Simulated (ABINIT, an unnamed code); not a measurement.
Two runs on AlP (F-43m).

The database entry behind the starting cell differs from later determinations by our own check (0.1 to 0.3 % short, probably kX units), so it need not match the best structure at ambient conditions.

```xyz
2
Lattice="0.0000 2.7255 2.7255 2.7255 0.0000 2.7255 2.7255 2.7255 0.0000" Properties=species:S:1:pos:R:3 pbc="T T T"
Al    0.0000    0.0000    0.0000
P     1.3627    1.3627    1.3627
```

The cell and positions come from the Crystallography Open Database and are kept as given unless a step says otherwise.

The first (ABINIT, G0W0 on PBE, norm-conserving files, 4×4×4 mesh, 110 bands, screening to 141.5 eV, Godby-Needs plasmon pole) moved the gap on the mesh from 1.56 eV to 2.32 eV.

Question: What gap does the second give (ABINIT, G0W0 on PBE, norm-conserving files, 4×4×4 mesh, 110 bands, screening to 141.5 eV, contour deformation)?

2.35 eV, that is +0.03 eV from the first. These two treatments agree here; that need not hold for other pole counts or grids.

In the G0W0 run levels were corrected at 2 k points alone, so a gap called «on the mesh» is the least over those, and an edge elsewhere would be missed.

The 4×4×4 mesh is coarse for this cell, which bears on the long-range parts of exchange and screening.

Wall times in the study that this comes from, which may hold more runs than are used here (ABINIT, PBE, AlP, 2 atoms, cutoff 18 Ha), all on 1 thread of Arm Neoverse V2, shared host:

| run | k-mesh | bands | screening cutoff | frequencies | wall time |
| --- | --- | --- | --- | --- | --- |
| SCF | 6×6×6 | – | – | – | 4 s |
| states at fixed density | 4×4×4 | 290 | – | – | 70 s |
| screening | 4×4×4 | 110 | 5.2 Ha | plasmon pole | 16 s |
| G0W0 self-energy | 4×4×4 | 110 | 5.2 Ha | plasmon pole | 15 s |
| screening | 4×4×4 | 110 | 5.2 Ha | – | 31 s |
| G0W0 self-energy | 4×4×4 | 110 | 5.2 Ha | contour deformation | 9.6 s |

Each time is that of one step. Some steps read the files of earlier runs, which need not all be listed here.

[Paths, hosts, dates, memory and timing lines, banners, echoed tables and standing remarks are left out of the program output.]

[Logs are printed without paths, hosts, clocks, repeated set-up lines and the standing remarks that a program may print on its own settings, such as how far it seeks lower states.]

[Runs of the session that timed out or met a known fault of the program may be left out.]

[Hosts, paths, dates, database ids (printed as entryN), source tags and the programs' standing remarks are cut or masked in the printed files.]

[G0W0 gaps are taken among the corrected bands and points alone; a level outside them can change the order at an edge.]

[Where the unnamed code stands beside ABINIT at settings called matched, ABINIT's density can come from a denser mesh and the files from another edition; pairs whose starting gaps differed by over 0.03 eV were left out, so agreement reads better than it is.]
